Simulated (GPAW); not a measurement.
## Core-hole calculation of the In K edge in InHO2 (Pnnm)

What does one-electron theory with a core hole give for the In K edge of InHO2 (Pnnm)?

Method: X-ray absorption from dipole matrix elements to empty bands, plane-wave PAW LDA, in GPAW 26.7.0.

### Step 1. Set-up

Symmetry: Pnnm, No. 58, orthorhombic system. The conventional cell has a = 4.524 Å, b = 5.281 Å, c = 3.289 Å, α = 90.00°, β = 90.00°, γ = 90.00°. Nearest to In lie 6 O at 2.19 Å. Nearest to O lie 1 H at 1.21 Å and 3 In at 2.19 Å. H has 2 O at 1.21 Å nearest. Farther neighbours and most contacts between anions are not listed.

Structure file:

```xyz
8
Lattice="4.5239 0.0000 0.0000 0.0000 5.2806 0.0000 0.0000 0.0000 3.2885" Properties=species:S:1:pos:R:3 pbc="T T T"
In    0.0000    0.0000    0.0000
In    2.2620    2.6403    1.6443
O     3.5271    3.3301    0.0000
O     0.9968    1.9505    0.0000
O     3.2588    0.6898    1.6443
O     1.2651    4.5908    1.6443
H     0.0000    2.6403    0.0000
H     2.2620    0.0000    1.6443
```

### Step 2. The field without a hole

A plain self-consistent run shows whether there is a gap, which decides the set-up of the core-hole run.

scf.py reads:

```python
import numpy as np
from ase import Atoms
from ase.parallel import parprint, paropen
from gpaw import GPAW, PW, FermiDirac, Mixer, MixerDif, setup_paths
from gpaw.test import gen
setup_paths.insert(0, '.')
gen('In', name='nch1s', xcname='LDA', corehole=(1, 0, 0), write_xml=True)
from gpaw.mpi import world
world.barrier()

atoms = Atoms('In2O4H2',
    cell=[[4.52393272, 0, 0],
     [0, 5.28057867, 0],
     [0, 0, 3.28850539]],
    scaled_positions=[[0, 0, 0],
     [0.5, 0.5, 0.5],
     [0.77965593, 0.63063137, 0],
     [0.22034407, 0.36936863, 0],
     [0.72034407, 0.13063137, 0.5],
     [0.27965593, 0.86936863, 0.5],
     [0, 0.5, 0],
     [0.5, 0, 0.5]],
    pbc=True)
atoms.calc = calc = GPAW(legacy_gpaw=True, mode=PW(500), xc='LDA', setups={0: 'nch1s'},
    kpts={'size': (6, 5, 8), 'gamma': True}, occupations=FermiDirac(0.05),
    charge=0, mixer=Mixer(0.1, 5, 50), maxiter=150,
    convergence={'density': 0.0001}, txt='scf.txt')
energy = atoms.get_potential_energy() + calc.get_reference_energy()
ef = calc.get_fermi_level()
out = dict(energy=energy, fermi=ef, forces=atoms.get_forces().tolist())
parprint(f'all-electron energy {energy:.4f} eV, Fermi level {ef:.4f} eV')
ev = np.array([[calc.get_eigenvalues(k, s) for k in range(len(calc.get_ibz_k_points()))] for s in range(calc.get_number_of_spins())])
out['homo'], out['lumo'], out['counts'] = ev[ev < ef].max(), ev[ev > ef].min(), sorted(set((ev < ef).sum((0, 2)).tolist()))
out['filled'] = (ev[:, 0] < ef).sum(1).tolist()
import json
with paropen('out.json', 'w') as f:
    json.dump(out, f)
```

Started as:

```sh
OMP_NUM_THREADS=1 mpirun -n 4 gpaw python scf.py
```

Numbers of over 12 decimals in the logs are rounded to 6 here.

Output:

```text
Input parameters:
  convergence: {density: 0.0001}
  kpts: {gamma: True,
         size: (6, 5, 8)}
  maxiter: 150
  mixer: {backend: pulay,
          beta: 0.1,
          method: separate,
          nmaxold: 5,
          weight: 50}
  mode: {ecut: 500.0,
         name: pw}
  occupations: {fixmagmom: False,
                name: fermi-dirac,
                width: 0.05}
  setups: {0: nch1s}

Initialize ...

[... PAW data sets ...]

Reference energy: -327804.471033  # eV

Spin-paired calculation

[... convergence settings ...]
Symmetries present (total): 4
  [... symmetry matrices ...]

240 k-points: 6 x 5 x 8 Monkhorst-Pack grid + [1/12,0.000000,1/16]
80 k-points in the irreducible part of the Brillouin zone
       k-points in crystal coordinates                weights
   0:     0.00000000    0.00000000    0.00000000          1/240
   1:     0.00000000    0.00000000    0.12500000          2/240
   2:     0.00000000    0.00000000    0.25000000          2/240
   3:     0.00000000    0.00000000    0.37500000          2/240
   4:     0.00000000    0.00000000    0.50000000          1/240
   5:     0.00000000    0.20000000    0.00000000          2/240
   6:     0.00000000    0.20000000    0.12500000          4/240
   7:     0.00000000    0.20000000    0.25000000          4/240
   8:     0.00000000    0.20000000    0.37500000          4/240
   9:     0.00000000    0.20000000    0.50000000          2/240
          ...
  79:     0.50000000    0.40000000    0.50000000          2/240

Wave functions: Plane wave expansion
  Cutoff energy: 500.000 eV
  Number of coefficients (min, max): 1968, 2028
  Pulay-stress correction: 0.000000 eV/Ang^3 (de/decut=0.000000)
  Using FFTW library
  Wavefunction extrapolation:
    Improved wavefunction reuse through dual PAW basis

Occupation numbers: Fermi-Dirac:
  width: 0.0500  # eV

Eigensolver
   Davidson(niter=2)

Densities:
  Coarse grid: 24*28*18 grid
  Fine grid: 48*56*36 grid
  Total Charge: 0.000000

Density mixing:
  Method: separate
  Backend: pulay
  Linear mixing parameter: 0.1
  old densities: 5
  Width of damping distribution: 1.1
  Damping of long wavelength oscillations: 50

[... Hamiltonian set-up ...]
Number of atoms: 8
Number of atomic orbitals: 36
Number of bands in calculation: 36
Number of valence electrons: 52
Bands to converge: occupied

... initialized

Initializing position-dependent things.

Density initialized from atomic densities
Creating initial wave functions:
  36 bands from LCAO basis set

Positions:
   0 In     0.000000    0.000000    0.000000    ( 0.0000,  0.0000,  0.0000)
   1 In     2.261966    2.640289    1.644253    ( 0.0000,  0.0000,  0.0000)
   2 O      3.527111    3.330099    0.000000    ( 0.0000,  0.0000,  0.0000)
   3 O      0.996822    1.950480    0.000000    ( 0.0000,  0.0000,  0.0000)
   4 O      3.258788    0.689809    1.644253    ( 0.0000,  0.0000,  0.0000)
   5 O      1.265145    4.590769    1.644253    ( 0.0000,  0.0000,  0.0000)
   6 H      0.000000    2.640289    0.000000    ( 0.0000,  0.0000,  0.0000)
   7 H      2.261966    0.000000    1.644253    ( 0.0000,  0.0000,  0.0000)

Unit cell:
           periodic     x           y           z      points  spacing
  1. axis:    yes    4.523933    0.000000    0.000000    24     0.1885
  2. axis:    yes    0.000000    5.280579    0.000000    28     0.1886
  3. axis:    yes    0.000000    0.000000    3.288505    18     0.1827

  Lengths:   4.523933   5.280579   3.288505
  Angles:   90.000000  90.000000  90.000000

Effective grid spacing dv^(1/3) = 0.1866

iter:   1   -52.954462
iter:   2   -50.471905   -1.17  -0.93
iter:   3   -47.999509   -0.72  -1.04
iter:   4   -47.894932   -2.43  -1.41
iter:   5   -47.860724   -2.73  -1.77
iter:   6   -47.862564   -3.21  -2.59
iter:   7   -47.854890c  -3.85  -2.41
iter:   8   -47.854696c  -4.67  -3.02
iter:   9   -47.854784c  -5.17  -3.35
iter:  10   -47.854650c  -5.45  -3.38
iter:  11   -47.854654c  -6.13  -4.03c
iter:  12   -47.854648c  -6.50  -4.03c
iter:  13   -47.854648c  -8.26c -4.65c

Converged after 13 iterations.

Dipole moment: (0.000000, -0.000000, -0.000000) |e|*Ang

Energy contributions relative to reference atoms: (reference = -327804.471033)

Kinetic:        +72.510867
Potential:      -66.543632
External:        +0.000000
XC:             -53.835079
Entropy (-ST):   -0.000000
Local:           +0.013197
SIC:             +0.000000
--------------------------
Free energy:    -47.854648
Extrapolated:   -47.854648

Showing only first 2 kpts
 Kpt  Band  Eigenvalues  Occupancy
  0    24      4.34986    2.00000
  0    25      4.41953    2.00000
  0    26      6.31809    0.00000
  0    27     11.04566    0.00000

  1    24      4.10439    2.00000
  1    25      4.30215    2.00000
  1    26      7.04508    0.00000
  1    27     11.27695    0.00000

Fermi level: 5.44552

Gap: 1.899 eV
Transition (v -> c):
  (s=0, k=0, n=25, [0.00, 0.00, 0.00]) -> (s=0, k=0, n=26, [0.00, 0.00, 0.00])
No difference between direct/indirect transitions

Forces in eV/Ang:
  0 In    0.00000    0.00000    0.00000
  1 In    0.00000    0.00000    0.00000
  2 O    -0.16642    0.09127    0.00000
  3 O     0.16642   -0.09127    0.00000
  4 O     0.16642    0.09127    0.00000
  5 O    -0.16642   -0.09127    0.00000
  6 H     0.00000    0.00000    0.00000
  7 H     0.00000    0.00000    0.00000
Scalar-relativistic atomic LDA calculation for In (Indium, Z=49)
Core hole in 1s state (1s occupation: 2.0)
750 radial gridpoints.
|------------------------------------------------|
|------------------------------------------------|
[... the atom generator's iteration count ...]

Energy contributions:
-------------------------
Kinetic:    +6115.706985
XC:          -154.227029
Potential: -11835.281838
-------------------------
Total:      -5873.801881

state      eigenvalue         ekin         rmax
-----------------------------------------------
1s^2.0 : -1017.581163  1293.631098        0.019
2s^2.0 :  -152.446255   268.061049        0.109
2p^6.0 :  -137.031768   255.000706        0.087
3s^2.0 :   -28.909165    75.654698        0.316
3p^6.0 :   -23.842856    70.276235        0.309
3d^10.0:   -15.913640    63.755979        0.258
4s^2.0 :    -4.386138    20.023956        0.769
4p^6.0 :    -2.868927    16.821852        0.815
4d^10.0:    -0.688051    10.519707        0.931
5s^2.0 :    -0.311406     2.273089        2.145
5p^1.0 :    -0.099218     1.069591        2.831
-----------------------------------------------
(units: Bohr and Hartree)

Generating PAW setup
Kinetic energy of the core from tauc = 6169.397022
Cutoffs:
rc(s)=2.240
rc(p)=2.350
rc(d)=2.170
rc(vbar)=2.230
rc(comp)=2.150
rc(nct)=2.350

Kinetic energy of the core states: 6004.894149
Charge: 0.0
Core electrons: 36.0
Valence electrons: 13.0
Pseudo-core charge: 0.566428
Shape function alpha=2.163
Pseudo-electron charge 6.831912
state    eigenvalue         norm
--------------------------------
5s(2) :    -0.311406     1.087807
*s    :     0.688594
5p(1) :    -0.099218     1.008179
*p    :     0.900782
4d(10):    -0.688051     0.308169
*d    :     0.311949
--------------------------------

Diagonalizing with gridspacing h=0.050

state   all-electron     PAW
-------------------------------
5s:      -0.311406    -0.312130
5p:      -0.099218    -0.099945
4d:      -0.688051    -0.689005
*f:                    0.063553
-------------------------------
all-electron energy -327852.3257 eV, Fermi level 5.4455 eV
```

Wall time 24 s (4 MPI ranks of Arm Neoverse V2, shared host); peak memory 0.24 GiB.

The mesh shows a gap of 1.90 eV, so the hole is first treated in a charged cell, without the excited electron.

### Step 3. Spectrum without a core hole, In atom 1

This cheap baseline ignores the attraction of the hole: it shows the absorber's empty states as they are in the ground state. The data set with a hole of occupation 0 only carries the core orbital.

The absorber has 6 O at 2.19 Å (octahedral, site symmetry 2/m).

xas.py reads:

```python
import numpy as np
from ase import Atoms
from ase.parallel import parprint, paropen
from gpaw import GPAW, PW, FermiDirac, Mixer, MixerDif, setup_paths
from gpaw.test import gen
setup_paths.insert(0, '.')
gen('In', name='nch1s', xcname='LDA', corehole=(1, 0, 0), write_xml=True)
from gpaw.mpi import world
world.barrier()

atoms = Atoms('In2O4H2',
    cell=[[4.52393272, 0, 0],
     [0, 5.28057867, 0],
     [0, 0, 3.28850539]],
    scaled_positions=[[0, 0, 0],
     [0.5, 0.5, 0.5],
     [0.77965593, 0.63063137, 0],
     [0.22034407, 0.36936863, 0],
     [0.72034407, 0.13063137, 0.5],
     [0.27965593, 0.86936863, 0.5],
     [0, 0.5, 0],
     [0.5, 0, 0.5]],
    pbc=True)
atoms.calc = calc = GPAW(legacy_gpaw=True, mode=PW(500), xc='LDA', setups={0: 'nch1s'},
    kpts={'size': (6, 5, 8), 'gamma': True}, occupations=FermiDirac(0.02),
    charge=0, mixer=Mixer(0.1, 5, 50), maxiter=150,
    convergence={'density': 0.0001}, txt='scf.txt')
energy = atoms.get_potential_energy() + calc.get_reference_energy()
ef = calc.get_fermi_level()
out = dict(energy=energy, fermi=ef, forces=atoms.get_forces().tolist())
parprint(f'all-electron energy {energy:.4f} eV, Fermi level {ef:.4f} eV')
ev = np.array([[calc.get_eigenvalues(k, s) for k in range(len(calc.get_ibz_k_points()))] for s in range(calc.get_number_of_spins())])
out['homo'], out['lumo'], out['counts'] = ev[ev < ef].max(), ev[ev > ef].min(), sorted(set((ev < ef).sum((0, 2)).tolist()))
out['filled'] = (ev[:, 0] < ef).sum(1).tolist()

from ase.units import Ha
from gpaw.xas import dipole_matrix_elements
nb = int(calc.get_number_of_electrons() / 2) + 50
top, nb = nb, nb + 8 + nb // 12
nscf = calc.fixed_density(kpts={'size': (4, 4, 6), 'gamma': True}, nbands=nb,
    convergence={'bands': top, 'eigenstates': 1e-5}, maxiter=60, txt='nscf.txt')
cell = atoms.cell.array
ops = [cell.T @ U.T @ np.linalg.inv(cell.T) for U in nscf.wfs.kd.symmetry.op_scc]
filled = [26]  # bands filled in the ground state, by spin
E = np.arange(-25, 34, 0.1)
fwhm = np.interp(E, [4, 25], [7.91, 7.91])
Y, X, zero, highest = 0, 0, 1e9, 1e9
for spin in range(nscf.get_number_of_spins()):
    wfs = nscf.wfs
    A = dipole_matrix_elements(wfs.setups[0])
    eps = np.zeros((wfs.kd.nibzkpts, nb))
    d = np.zeros((3, A.shape[1], wfs.kd.nibzkpts, nb), complex)
    for kpt in wfs.kpt_u:
        if kpt.s == spin and 0 in kpt.P_ani:
            eps[kpt.k] = kpt.eps_n * Ha
            d[:, :, kpt.k] = (kpt.weight * wfs.nspins / 2) ** 0.5 * np.inner(A, kpt.P_ani[0])
    world.sum(eps)
    world.sum(d)
    T = np.einsum('amkn,bmkn->abkn', d, d.conj()).real
    T = sum(np.einsum('ai,ijkn,bj->abkn', R, T, R) for R in ops) / len(ops)
    empty = np.ones_like(eps, bool) & (np.arange(nb) >= filled[spin])
    zero, highest = min(zero, eps[empty].min()), min(highest, eps[:, top - 1].min())
    lines = [(eps, T, empty)] if spin == 0 else lines + [(eps, T, empty)]
for eps, T, empty in lines:
    f = np.einsum('aakn->akn', T).reshape(3, -1)
    x = eps.ravel() - zero
    w = np.interp(x, E, fwhm) / 2.35482
    g = np.exp(-0.5 * ((E[:, None] - x) / w) ** 2) / (w * (2 * np.pi) ** 0.5)
    Y = Y + (f * empty.ravel()) @ g.T
    X = X + (f * ~empty.ravel()) @ g.T
out.update(E=E.round(2).tolist(), xas=Y.tolist(), xes=X.tolist(), zero=zero, valid=highest - zero, nk=len(eps), nb=nb)
for i in range(0, len(E), 10):
    parprint(f'{E[i]:7.2f}', *(f'{v:10.3e}' for v in Y[:, i]))
import json
with paropen('out.json', 'w') as f:
    json.dump(out, f)
```

Started as:

```sh
OMP_NUM_THREADS=1 mpirun -n 4 gpaw python xas.py
```

Output:

```text
Input parameters:
  convergence: {density: 0.0001}
  kpts: {gamma: True,
         size: (6, 5, 8)}
  maxiter: 150
  mixer: {backend: pulay,
          beta: 0.1,
          method: separate,
          nmaxold: 5,
          weight: 50}
  mode: {ecut: 500.0,
         name: pw}
  occupations: {fixmagmom: False,
                name: fermi-dirac,
                width: 0.02}
  setups: {0: nch1s}

Initialize ...

[...]
*d    :     0.311949
--------------------------------

Diagonalizing with gridspacing h=0.050

state   all-electron     PAW
-------------------------------
5s:      -0.311406    -0.312130
5p:      -0.099218    -0.099945
4d:      -0.688051    -0.689005
*f:                    0.063553
-------------------------------
all-electron energy -327852.3257 eV, Fermi level 4.9197 eV
[...]
32.00  1.330e-08  1.244e-08  1.156e-08
  33.00  1.316e-08  1.243e-08  1.129e-08
[key lines of the parts left out:]
Converged after 13 iterations.
Dipole moment: (0.000000, -0.000000, -0.000000) |e|*Ang
Free energy:    -47.854648
Fermi level: 4.91972
```

Run time: 47 s. Hardware: 4 MPI ranks; peak memory 0.32 GiB; 3.1 min of CPU time.

The In K spectrum, In atom 1, no core hole (energy from the lowest empty level; intensity scaled to a mean of 1 over the first 20 eV; polarised curves are means over the symmetry-equivalent atoms):

| E (eV) | isotropic | ε ∥ x | ε ∥ y | ε ∥ z |
| --- | --- | --- | --- | --- |
| -2.0 | 0.03 | 0.04 | 0.03 | 0.02 |
| -1.4 | 0.05 | 0.06 | 0.05 | 0.03 |
| -0.8 | 0.07 | 0.08 | 0.07 | 0.05 |
| -0.2 | 0.09 | 0.12 | 0.09 | 0.07 |
| 0.4 | 0.13 | 0.16 | 0.13 | 0.09 |
| 1.0 | 0.17 | 0.21 | 0.18 | 0.13 |
| 1.6 | 0.23 | 0.28 | 0.24 | 0.17 |
| 2.2 | 0.30 | 0.36 | 0.31 | 0.23 |
| 2.8 | 0.38 | 0.45 | 0.39 | 0.29 |
| 3.4 | 0.47 | 0.55 | 0.49 | 0.38 |
| 4.0 | 0.57 | 0.65 | 0.60 | 0.47 |
| 4.6 | 0.69 | 0.77 | 0.72 | 0.58 |
| 5.2 | 0.81 | 0.88 | 0.84 | 0.71 |
| 5.8 | 0.94 | 1.00 | 0.97 | 0.84 |
| 6.4 | 1.06 | 1.11 | 1.09 | 0.98 |
| 7.0 | 1.18 | 1.21 | 1.20 | 1.13 |
| 7.6 | 1.29 | 1.29 | 1.30 | 1.27 |
| 8.2 | 1.38 | 1.37 | 1.38 | 1.40 |
| 8.8 | 1.46 | 1.42 | 1.44 | 1.51 |
| 9.4 | 1.51 | 1.46 | 1.48 | 1.61 |
| 10.0 | 1.54 | 1.47 | 1.49 | 1.67 |
| 10.6 | 1.55 | 1.47 | 1.49 | 1.70 |
| 11.2 | 1.54 | 1.45 | 1.47 | 1.70 |
| 11.8 | 1.51 | 1.42 | 1.44 | 1.66 |
| 12.4 | 1.46 | 1.38 | 1.40 | 1.61 |
| 13.0 | 1.40 | 1.32 | 1.35 | 1.52 |
| 13.6 | 1.33 | 1.26 | 1.31 | 1.43 |
| 14.2 | 1.26 | 1.20 | 1.26 | 1.32 |
| 14.8 | 1.19 | 1.14 | 1.21 | 1.22 |
| 15.4 | 1.12 | 1.08 | 1.17 | 1.12 |
| 16.0 | 1.06 | 1.02 | 1.13 | 1.04 |
| 16.6 | 1.01 | 0.97 | 1.08 | 0.96 |
| 17.2 | 0.96 | 0.93 | 1.04 | 0.91 |
| 17.8 | 0.92 | 0.89 | 1.00 | 0.86 |
| 18.4 | 0.89 | 0.86 | 0.96 | 0.83 |
| 19.0 | 0.86 | 0.84 | 0.92 | 0.82 |
| 19.6 | 0.83 | 0.81 | 0.88 | 0.81 |
| 20.2 | 0.81 | 0.80 | 0.85 | 0.80 |
| 20.8 | 0.80 | 0.78 | 0.81 | 0.80 |
| 21.4 | 0.78 | 0.77 | 0.78 | 0.80 |
| 22.0 | 0.77 | 0.77 | 0.75 | 0.79 |
| 22.6 | 0.76 | 0.76 | 0.72 | 0.79 |
| 23.2 | 0.75 | 0.76 | 0.70 | 0.79 |
| 23.8 | 0.74 | 0.75 | 0.68 | 0.78 |
| 24.4 | 0.73 | 0.75 | 0.66 | 0.77 |
| 25.0 | 0.72 | 0.74 | 0.65 | 0.76 |
| 25.6 | 0.71 | 0.74 | 0.64 | 0.74 |
| 26.2 | 0.70 | 0.73 | 0.63 | 0.72 |
| 26.8 | 0.68 | 0.72 | 0.63 | 0.70 |
| 27.4 | 0.67 | 0.71 | 0.62 | 0.68 |
| 28.0 | 0.66 | 0.70 | 0.62 | 0.66 |
| 28.6 | 0.65 | 0.69 | 0.61 | 0.64 |
| 29.2 | 0.63 | 0.68 | 0.61 | 0.62 |
| 29.8 | 0.62 | 0.67 | 0.60 | 0.60 |
| 30.4 | 0.61 | 0.65 | 0.60 | 0.58 |
| 31.0 | 0.60 | 0.64 | 0.60 | 0.57 |
| 31.6 | 0.60 | 0.64 | 0.59 | 0.56 |

Main maxima below 30 eV (height): 10.6 eV (1.55). A K edge sees empty p states on the absorber.

The same matrix elements for filled bands give the In K emission of In atom 1 (ground-state approximation; energy from the lowest empty level, largest value 1):

| E (eV) | emission |
| --- | --- |
| -24.00 | 0.03 |
| -23.25 | 0.04 |
| -22.50 | 0.05 |
| -21.75 | 0.06 |
| -21.00 | 0.07 |
| -20.25 | 0.08 |
| -19.50 | 0.09 |
| -18.75 | 0.10 |
| -18.00 | 0.10 |
| -17.25 | 0.09 |
| -16.50 | 0.09 |
| -15.75 | 0.08 |
| -15.00 | 0.08 |
| -14.25 | 0.08 |
| -13.50 | 0.09 |
| -12.75 | 0.11 |
| -12.00 | 0.15 |
| -11.25 | 0.20 |
| -10.50 | 0.27 |
| -9.75 | 0.36 |
| -9.00 | 0.46 |
| -8.25 | 0.58 |
| -7.50 | 0.70 |
| -6.75 | 0.82 |
| -6.00 | 0.91 |
| -5.25 | 0.97 |
| -4.50 | 1.00 |
| -3.75 | 0.98 |
| -3.00 | 0.92 |
| -2.25 | 0.83 |
| -1.50 | 0.71 |
| -0.75 | 0.59 |
| 0.00 | 0.46 |
| 0.75 | 0.35 |
| 1.50 | 0.25 |
| 2.25 | 0.17 |
| 3.00 | 0.11 |

Emission maxima: -4.4 eV (1.00).

### Step 4. Supercell without a hole, the energy reference

The photon energy needs a difference of total energies, so the cell and mesh of the coming hole run are first run without a hole.

Changes to scf.py since step 2:

```diff
@@ -10,17 +10,41 @@
 
-atoms = Atoms('In2O4H2',
-    cell=[[4.52393272, 0, 0],
-     [0, 5.28057867, 0],
-     [0, 0, 3.28850539]],
+atoms = Atoms('In8O16H8',
+    cell=[[-4.52393272, 5.28057867, 0],
+     [-4.52393272, -5.28057867, 0],
+     [4.52393272, 0, 6.57701078]],
     scaled_positions=[[0, 0, 0],
-     [0.5, 0.5, 0.5],
-     [0.77965593, 0.63063137, 0],
-     [0.22034407, 0.36936863, 0],
-     [0.72034407, 0.13063137, 0.5],
-     [0.27965593, 0.86936863, 0.5],
-     [0, 0.5, 0],
-     [0.5, 0, 0.5]],
+     [0.5, 0.5, 0],
+     [0.25, 0.25, 0.5],
+     [0.75, 0.75, 0.5],
+     [0.125, 0.625, 0.25],
+     [0.625, 0.125, 0.25],
+     [0.375, 0.875, 0.75],
+     [0.875, 0.375, 0.75],
+     [0.92548772, 0.29485635, 0],
+     [0.42548772, 0.79485635, 0],
+     [0.17548772, 0.54485635, 0.5],
+     [0.67548772, 0.04485635, 0.5],
+     [0.07451228, 0.70514365, 0],
+     [0.57451228, 0.20514365, 0],
+     [0.32451228, 0.95514365, 0.5],
+     [0.82451228, 0.45514365, 0.5],
+     [0.83014365, 0.69951228, 0.25],
+     [0.33014365, 0.19951228, 0.25],
+     [0.08014365, 0.94951228, 0.75],
+     [0.58014365, 0.44951228, 0.75],
+     [0.41985635, 0.55048772, 0.25],
+     [0.91985635, 0.05048772, 0.25],
+     [0.66985635, 0.80048772, 0.75],
+     [0.16985635, 0.30048772, 0.75],
+     [0.25, 0.75, 0],
+     [0.75, 0.25, 0],
+     [0.5, 0, 0.5],
+     [0, 0.5, 0.5],
+     [0.875, 0.875, 0.25],
+     [0.375, 0.375, 0.25],
+     [0.125, 0.125, 0.75],
+     [0.625, 0.625, 0.75]],
     pbc=True)
 atoms.calc = calc = GPAW(legacy_gpaw=True, mode=PW(500), xc='LDA', setups={0: 'nch1s'},
-    kpts={'size': (6, 5, 8), 'gamma': True}, occupations=FermiDirac(0.05),
+    kpts={'size': (3, 3, 3), 'gamma': True}, occupations=FermiDirac(0.02),
     charge=0, mixer=Mixer(0.1, 5, 50), maxiter=150,
```

Started as:

```sh
OMP_NUM_THREADS=1 mpirun -n 4 gpaw python scf.py
```

Output:

```text
Input parameters:
  convergence: {density: 0.0001}
  kpts: {gamma: True,
         size: (3, 3, 3)}
  maxiter: 150
  mixer: {backend: pulay,
          beta: 0.1,
          method: separate,
          nmaxold: 5,
          weight: 50}
  mode: {ecut: 500.0,
         name: pw}
  occupations: {fixmagmom: False,
                name: fermi-dirac,
                width: 0.02}
  setups: {0: nch1s}

Initialize ...

[...]
warnings.warn(
<dir> UserWarning: Using symmetrized grid: (42,42,42).

  warnings.warn('Using symmetrized grid: ({},{},{}).\n'.format(*N_c))
<dir> UserWarning: Using symmetrized grid: (42,42,42).

  warnings.warn('Using symmetrized grid: ({},{},{}).\n'.format(*N_c))
<dir> UserWarning: Using symmetrized grid: (42,42,42).

  warnings.warn('Using symmetrized grid: ({},{},{}).\n'.format(*N_c))
all-electron energy -1311409.3101 eV, Fermi level 4.9398 eV
[key lines of the parts left out:]
Converged after 13 iterations.
Dipole moment: (-0.000000, 0.000000, -0.000000) |e|*Ang
Free energy:   -191.425957
Fermi level: 4.93975
```

The job ended after 96 s (4 MPI ranks; peak memory 0.41 GiB; 6.4 min of CPU time).

Reference energy: -1311409.310 eV with the cores included.

(Continued in part 2 of 3.)

[Banner, clock and machine lines of the logs are left out without a mark of their own.]

[Logs are printed without paths, hosts, clocks, repeated set-up lines and the standing remarks that a program may print on its own settings, such as how far it seeks lower states.]

[Hosts, paths, dates, database ids (printed as entryN), source tags and the programs' standing remarks are cut or masked in the printed files.]

[Lists of maxima count a maximum above −3 eV only where it reaches 4 % of the highest in the window and stands out from its surroundings by 2 % of it (1.5 % where it reaches 55 %); shoulders and weaker maxima are passed over, and of the rest the first, up to two pre-edge ones and the few strongest are named.]
